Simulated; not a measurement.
**Cs2CeCl6 (P-3m1): V_Cs, q = +1**

How does the lattice of Cs2CeCl6 (P-3m1) respond to V_Cs at charge +1, and which states lie at the filling edge? The model is a cell of 54 host atoms with 1 Cs taken out.

Main program and level: unnamed code; plane-wave PAW DFT, PBEsol+U (5 eV) and PBE0; relaxation and single points of a defect supercell at fixed charge in a uniform background.

Report form: the programs' logs are mostly left out.

In doubt: the hybrid run may have settled on a false gap or state (step 4), so the values of those runs are not to be relied on; a hybrid run on one k-point (step 4), which bears on gaps, levels and energies.

## (1) Set-up

The cell holds 53 atoms: 11 Cs, 6 Ce and 36 Cl. Cell: a = 12.867 Å, b = 12.867 Å, c = 12.031 Å, α = 90.0°, β = 90.0°, γ = 120.0°. It derives from Cs2CeCl6 (space group P-3m1). Nearest the centre at fractional (0.667, 0.667, 0.368): Cl20 at 3.66 Å, Cl25 at 3.66 Å, Cl23 at 3.66 Å, Cl47 at 3.69 Å, Cl52 at 3.69 Å, Cl50 at 3.69 Å, Cl17 at 3.72 Å, Cl12 at 3.72 Å. The cell carries charge +1.

Coordinates:

```xyz
53
Lattice="11.1430 6.4334 0.0000 -11.1430 6.4334 0.0000 0.0000 0.0000 12.0314" Properties=species:S:1:pos:R:3 pbc="T T T"
Cs   -7.4286    4.2889    1.5885
Cs    0.0000    4.2889    1.5885
Cs    7.4286    4.2889    1.5885
Cs   -3.7143    2.1445    4.4272
Cs    3.7143    2.1445    4.4272
Ce    0.0000    0.0000    0.0000
Ce   -3.7143    6.4334    0.0000
Ce    3.7143    6.4334    0.0000
Cl    0.0000    2.1776    4.5753
Cl   -3.7143    8.6110    4.5753
Cl    3.7143    8.6110    4.5753
Cl   -9.2571    5.3446    4.5753
Cl   -1.8284    5.3446    4.5753
Cl    5.6002    5.3446    4.5753
Cl   -5.6002    5.3446    4.5753
Cl    1.8284    5.3446    4.5753
Cl    9.2571    5.3446    4.5753
Cl   -3.7143    4.2558    1.4404
Cl    3.7143    4.2558    1.4404
Cl    0.0000   10.6892    1.4404
Cl   -1.8859    1.0888    1.4404
Cl   -5.6002    7.5222    1.4404
Cl    1.8284    7.5222    1.4404
Cl    1.8859    1.0888    1.4404
Cl   -1.8284    7.5222    1.4404
Cl    5.6002    7.5222    1.4404
Cs   -7.4286    4.2889    7.6042
Cs    0.0000    4.2889    7.6042
Cs    7.4286    4.2889    7.6042
Cs   -3.7143    2.1445   10.4429
Cs    3.7143    2.1445   10.4429
Cs    0.0000    8.5778   10.4429
Ce    0.0000    0.0000    6.0157
Ce   -3.7143    6.4334    6.0157
Ce    3.7143    6.4334    6.0157
Cl    0.0000    2.1776   10.5910
Cl   -3.7143    8.6110   10.5910
Cl    3.7143    8.6110   10.5910
Cl   -9.2571    5.3446   10.5910
Cl   -1.8284    5.3446   10.5910
Cl    5.6002    5.3446   10.5910
Cl   -5.6002    5.3446   10.5910
Cl    1.8284    5.3446   10.5910
Cl    9.2571    5.3446   10.5910
Cl   -3.7143    4.2558    7.4561
Cl    3.7143    4.2558    7.4561
Cl    0.0000   10.6892    7.4561
Cl   -1.8859    1.0888    7.4561
Cl   -5.6002    7.5222    7.4561
Cl    1.8284    7.5222    7.4561
Cl    1.8859    1.0888    7.4561
Cl   -1.8284    7.5222    7.4561
Cl    5.6002    7.5222    7.4561
```

Known beforehand: the electronic dielectric constant, (3.27, 3.27, 3.08), and the static one, (9.02, 9.02, 7.33), from a response run on this crystal (DFPT, PBEsol+U) at that run's own cell.

The cell's shortest repeat is 12.0 Å.

## (2) Relaxation, PBEsol+U (5 eV)

Each atom starts 0.05 Å or so off its site in a random direction: a symmetric start keeps its symmetry, and would miss off-centre moves and Jahn–Teller distortions. Forces are taken at the zone centre alone. The cell holds 1 electron fewer than the neutral one, with a uniform background that keeps it neutral on the whole.

A first try with fixed occupations did not converge (100 cycles in all, 63 s). This run has a Fermi–Dirac width of 0.01 eV.

Input file qp1.relax_smeared/input.yaml:

```yaml
crystal:
  lattice:
    - [11.14295286, 6.43338689, 0.0]
    - [-11.1429529, 6.4333868, 0.0]
    - [0.0, 0.0, 6.01569771]
  atoms:
    - { symbol: Cs, position: [0.0, 0.666667, 0.264066] }
    - { symbol: Cs, position: [0.333333, 0.333333, 0.264066] }
    - { symbol: Cs, position: [0.666667, 0.0, 0.264066] }
    - { symbol: Cs, position: [0.0, 0.333333, 0.735934] }
    - { symbol: Cs, position: [0.333333, 0.0, 0.735934] }
    - { symbol: Cs, position: [0.666667, 0.666667, 0.735934] }
    - { symbol: Ce, position: [0.0, 0.0, 0.0] }
    - { symbol: Ce, position: [0.333333, 0.666667, 0.0] }
[... 15 atom lines left out ...]
    - { symbol: Cl, position: [0.666667, 0.502577, 0.239438] }
    - { symbol: Cl, position: [0.169244, 0.0, 0.239438] }
    - { symbol: Cl, position: [0.502577, 0.666667, 0.239438] }
    - { symbol: Cl, position: [0.83591, 0.333333, 0.239438] }
  supercell: [1, 1, 2]
  defects: [{ vacancy: 5 }]
total_charge: 1
basis:
  ecutwfc: 420
  xc_grid: 2
hamiltonian:
  xc: pbesol
  hubbard:
    sites: [{ species: Ce, l: f, u_eff: 5.0 }]
    projectors: ortho-atomic
  pseudopotentials: { kind: paw, paw: { folder: soft_1 }, xc_functional: pbe }
kpoints:
  mp_grid: { grid: [1, 1, 1] }
scf:
  occupations: { method: fermi_dirac, width: 0.01 }
  max_iter: 100
output:
  forces: true
  charged_corrections:
    epsilon: [3.27, 3.27, 3.08]
    static_epsilon: [9.02, 9.02, 7.33]
    defect_position: [0.666667, 0.666667, 0.367967]
relax:
  f_tol: 0.02
  max_steps: 60
  random_displacement: { amplitude: 0.05, seed: 1803 }
checkpoint:
  write: "../qp1.relax_smeared.run"
  compress: false
  write_wavefunctions: true
  write_every: 100000
```

Launch:

```
$ dft run input.yaml --threads 4 --pin off --max-ram 17899MiB --backend cpu --events-out ev --progress --plain --runs-dir out
```

Elapsed: 1.8 min, on 4 threads of Arm Neoverse V2, shared host; peak memory 1.9 GiB; 6.9 min of CPU time.

Relaxation path:

```csv
step,energy less that of the first step (eV),largest force component (eV/Å)
1,0.0000,0.9963
2,-0.2606,0.3683
3,-0.3169,0.0315
4,-0.3193,0.0084
```

The atoms that moved most (Å, from the sites as typed, ahead of the random displacement, the mean shift of all atoms taken out):

```
atom      dx      dy     dz  length
Cl11   0.089   0.033  0.019   0.097
Cl12   0.074   0.059  0.018   0.096
Cl10  -0.084   0.036  0.021   0.094
Cl13  -0.012  -0.091  0.019   0.093
Cl17  -0.068   0.059  0.015   0.092
Cl16   0.012  -0.089  0.018   0.091
 Cs1  -0.066  -0.038  0.050   0.091
Cl47   0.001   0.043  0.077   0.088
```

The largest force component ends at 0.0084 eV/Å, within the tolerance of 0.02 eV/Å. The energy fell by 0.32 eV, counted from the randomly displaced start.

The atoms nearest to the centre after the run:

| atom | distance (Å) |
| --- | --- |
| Cl23 | 3.692 |
| Cl20 | 3.694 |
| Cl25 | 3.696 |
| Cl50 | 3.780 |
| Cl52 | 3.780 |
| Cl47 | 3.780 |
| Cl16 | 3.802 |
| Cl17 | 3.804 |
| Cl12 | 3.804 |
| Cl11 | 3.806 |
| Cl10 | 3.806 |
| Cl13 | 3.806 |

## (3) Levels and charges at this geometry

The relaxed structure is kept and the sampling changed to a 2×2×2 shifted mesh. This run also reports how far each state near the gap is spread.

The sampling is now a 2×2×2 shifted mesh.

Input file qp1.semi/input.yaml:

```yaml
crystal:
  checkpoint: "../qp1.relax_smeared.run"
  host: checkpoint
total_charge: 1
basis:
  ecutwfc: 420
  xc_grid: 2
hamiltonian:
  xc: pbesol
  hubbard:
    sites: [{ species: Ce, l: f, u_eff: 5.0 }]
    projectors: ortho-atomic
  pseudopotentials: { kind: paw, paw: { folder: soft_1 }, xc_functional: pbe }
kpoints:
  mp_grid: { grid: [2, 2, 2], shift: [0.5, 0.5, 0.5] }
scf:
  occupations: { method: fermi_dirac, width: 0.01 }
  max_iter: 100
output:
  forces: true
  charged_corrections:
    epsilon: [3.27, 3.27, 3.08]
    static_epsilon: [9.02, 9.02, 7.33]
    defect_position: [0.666667, 0.666667, 0.367967]
  eigenvalues: true
  eigenstates: { localisation: true }
  populations: true
checkpoint:
  read: "../qp1.relax_smeared.run"
  write: "../qp1.semi.run"
  compress: false
  write_wavefunctions: false
  write_every: 100000
```

Wall time 3.6 min (4 threads); peak memory 7.9 GiB.

Under PBEsol+U (5 eV) at a 2×2×2 shifted mesh the largest force component on this structure is 0.06 eV/Å.

States next to the filling edge at the first k-point, on the run's own zero (eigenstates.tsv). The participation number counts the atoms that a state is spread over, of 53; bands count from 0.

```csv
spin,band,energy (eV),occupation,participation,largest share on,share
both,206,1.916,2.00,30.5,Cl22,0.05
both,207,1.937,1.99,26.6,Cl23,0.07
both,208,1.939,1.99,28.5,Cl20,0.07
both,209,1.950,1.96,33.2,Cl51,0.05
both,210,1.972,1.66,25.8,Cl52,0.07
both,211,1.976,1.53,27.9,Cl47,0.08
both,212,4.052,0.00,3.8,Ce34,0.31
both,213,4.060,0.00,3.8,Ce33,0.33
both,214,4.066,0.00,5.4,Ce33,0.33
both,215,4.078,0.00,4.5,Ce7,0.28
both,216,4.080,0.00,5.3,Ce34,0.29
```

Valence electrons by atom (Löwdin), nearest atoms first, with the excess over far atoms of the same element, which can also hold differences between inequivalent host sites (the log counts sites from 0):

| atom | distance from the centre (Å) | electrons | excess |
| --- | --- | --- | --- |
| Cl23 | 3.69 | 7.255 | -0.039 |
| Cl20 | 3.69 | 7.254 | -0.040 |
| Cl25 | 3.70 | 7.255 | -0.040 |
| Cl50 | 3.78 | 7.254 | -0.040 |
| Cl52 | 3.78 | 7.255 | -0.040 |
| Cl47 | 3.78 | 7.253 | -0.042 |
| Cl16 | 3.80 | 7.267 | -0.028 |
| Cl17 | 3.80 | 7.267 | -0.028 |

## (4) Single point, PBE0

Exact exchange opens the gap and lessens the self-interaction that spreads bound carriers; this run is a single point, since a relaxation would cost many times more. This run also reports how far each state near the gap is spread.

The sampling is now the zone centre alone.

Input file qp1.hyb/input.yaml:

```yaml
crystal:
  checkpoint: "../qp1.relax_smeared.run"
  host: checkpoint
total_charge: 1
basis:
  ecutwfc: 420
  xc_grid: 2
hamiltonian:
  xc: pbe0
  pseudopotentials: { kind: paw, paw: { folder: soft_1 } }
kpoints:
  mp_grid: { grid: [1, 1, 1] }
scf:
  occupations: { method: fermi_dirac, width: 0.01 }
  max_iter: 100
output:
  forces: true
  charged_corrections:
    epsilon: [3.27, 3.27, 3.08]
    static_epsilon: [9.02, 9.02, 7.33]
    defect_position: [0.666667, 0.666667, 0.367967]
  eigenvalues: true
  eigenstates: { localisation: true }
  populations: true
checkpoint:
  write: "../qp1.hyb.run"
  compress: false
  write_wavefunctions: false
  write_every: 100000
```

The job ended after 6 min (4 threads; peak memory 3.6 GiB).

Under PBE0 at the zone centre alone the largest force component on this structure is 0.13 eV/Å, so it isn't at rest in these settings.

Under PBE0 at the zone centre alone, the highest filled state is spread over 25 of 53 atoms, and the lowest empty one, 0.77 eV above it, is spread over 35 of 53 atoms.

## (5) Results

| Quantity | Value |
| --- | --- |
| charge | +1 |
| total moment | none, the run has no spin polarisation |
| energy over the lowest state of this charge, uncorrected | 0.05 eV |
| energy gained in the first finished relaxation of this state as set up | 0.32 eV, from the randomly displaced start |
| largest displacement from the ideal sites (PBEsol+U (5 eV)) | 0.10 Å |
| atoms nearest to the centre (PBEsol+U (5 eV)) | Cl 3.69, Cl 3.69, Cl 3.70, Cl 3.78, Cl 3.78, Cl 3.78, Cl 3.80, Cl 3.80, Cl 3.80, Cl 3.81, Cl 3.81, Cl 3.81 Å |
| states at the filling edge (PBEsol+U (5 eV), 2×2×2 shifted mesh) | filled in part |
| highest filled state at the first k-point (PBE0, zone centre alone) | spread over 25 of 53 atoms |
| lowest empty state at the first k-point (PBE0, zone centre alone) | 0.77 eV above it, spread over 35 of 53 atoms |

At charge +1 the cell relaxes by 0.32 eV from its start (a figure that depends in part on that start) in its first finished relaxation; after the last one (PBEsol+U (5 eV)) atoms stand up to 0.10 Å from the ideal sites; at the first k-point (PBE0, zone centre alone) the highest filled state is spread over 25 of 53 atoms and the lowest empty one lies 0.77 eV above it. Another run of this charge, with another spin or start, lies 0.05 eV lower under PBE0 at the zone centre alone, a margin that sampling or further relaxation can turn. The energy fell by 0.319 eV from the randomly displaced start; against the sites as typed, Cl11 ends farthest off, by 0.10 Å, once the mean shift is taken out. Under PBEsol+U (5 eV) at a 2×2×2 shifted mesh, some levels at the filling edge are filled in part, under a smearing of 0.01 eV. Fixed occupations did not converge here, and a width of 0.01 eV did. Keep in mind (PBEsol+U (5 eV) results): gap and trapping depend on the U chosen (Ce f 5.0 eV); spin–orbit coupling, which can matter with heavy atoms, is left out.

[Logs are printed without paths, hosts, clocks, repeated set-up lines and the standing remarks that a program may print on its own settings, such as how far it seeks lower states.]

[Hosts, paths, dates, database ids (printed as entryN), source tags and the programs' standing remarks are cut or masked in the printed files.]

[A defect's name tells the site on which it was built; relaxed atoms can leave that site.]

[For some hosts the program warned that the k-mesh of the response run may be too coarse for force constants and the static dielectric constant; such warnings are not shown here.]
